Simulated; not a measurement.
Entries from a set of simulations; values are calculated unless marked as measured.

## Hybrid functionals on liquid (Cs,K,Rb)(I,F) at 1300 K (108 atoms)

The cell holds 108 atoms: 22 Cs, 22 K, 10 Rb, 40 I and 14 F. Cell: a = 18.089 Å, b = 18.089 Å, c = 18.089 Å, α = 90.0°, β = 90.0°, γ = 90.0°. 108 atoms (22 Cs, 22 K, 10 Rb, 40 I, 14 F) placed at random at 2.8 g/cm^3, melted at 1800 K for 10 ps at fixed volume with the Lennard-Jones and Coulomb ion parameters for SPC/E (Joung and Cheatham, J. Phys. Chem. B 112, 9020 (2008)), full charges. Snapshot at the end of a hold of 20 ps at 1300 K and fixed volume.

- method: Kohn-Sham DFT, PBE, PAW (set soft_1), plane waves (and 7 further levels or steps)
- program: unnamed code
- settings of one run: cutoff 420 eV, 1×1×1 k-mesh, Fermi-Dirac occupations, smearing width 0.112 eV, threads 32, repeats 1×1×1, PAW set soft 1
- cost: 8 runs, 5.8 min in all on 1 × NVIDIA GB200 with 32 threads of Arm Neoverse V2, shared host (the runs of this entry)
- notes: One k-point samples the zone, so gaps and level spacings can miss the band edges. The program’s warnings: xc potential rough in thin density. Between filled and empty levels lie 2.69 eV (at Γ alone); a semilocal functional tends to put such gaps too low. In a disordered cell it changes from sample to sample and from frame to frame. The pressure of a single frame lacks the kinetic term. Only the Γ point is sampled, in a cell whose shortest periodic width is 18 Å. No spin–orbit coupling is included, so levels derived from the heavy atoms are approximate.
- free energy per atom: -4659.6173 eV/atom
- pressure: 0.666 GPa
- r.m.s. force component: 0.4161 eV/Å
- spacing of highest filled and lowest empty level: 2.689 eV
- wall time of the 8 DFT runs: 5.8 min

In order of size, the gap is 2.45 eV (LDA), 2.69 eV (PBE), 2.72 eV (PBEsol), 3.24 eV (r2SCAN), 3.59 eV (HSE06), 3.89 eV (B3LYP) and 4.30 eV (PBE0). Among the changes of functional, dispersion, potentials or spin set against this reference that can be judged, functional B3LYP moves the forces most, by 45 meV/Å r.m.s. (11 %). Left aside here: functional LDA (95 meV/Å), functional HSE06, support functions (17 meV/Å) and functional PBEsol (53 meV/Å).

[Hosts, paths, dates, database ids (printed as entryN), source tags and the programs' standing remarks are cut or masked in the printed files.]
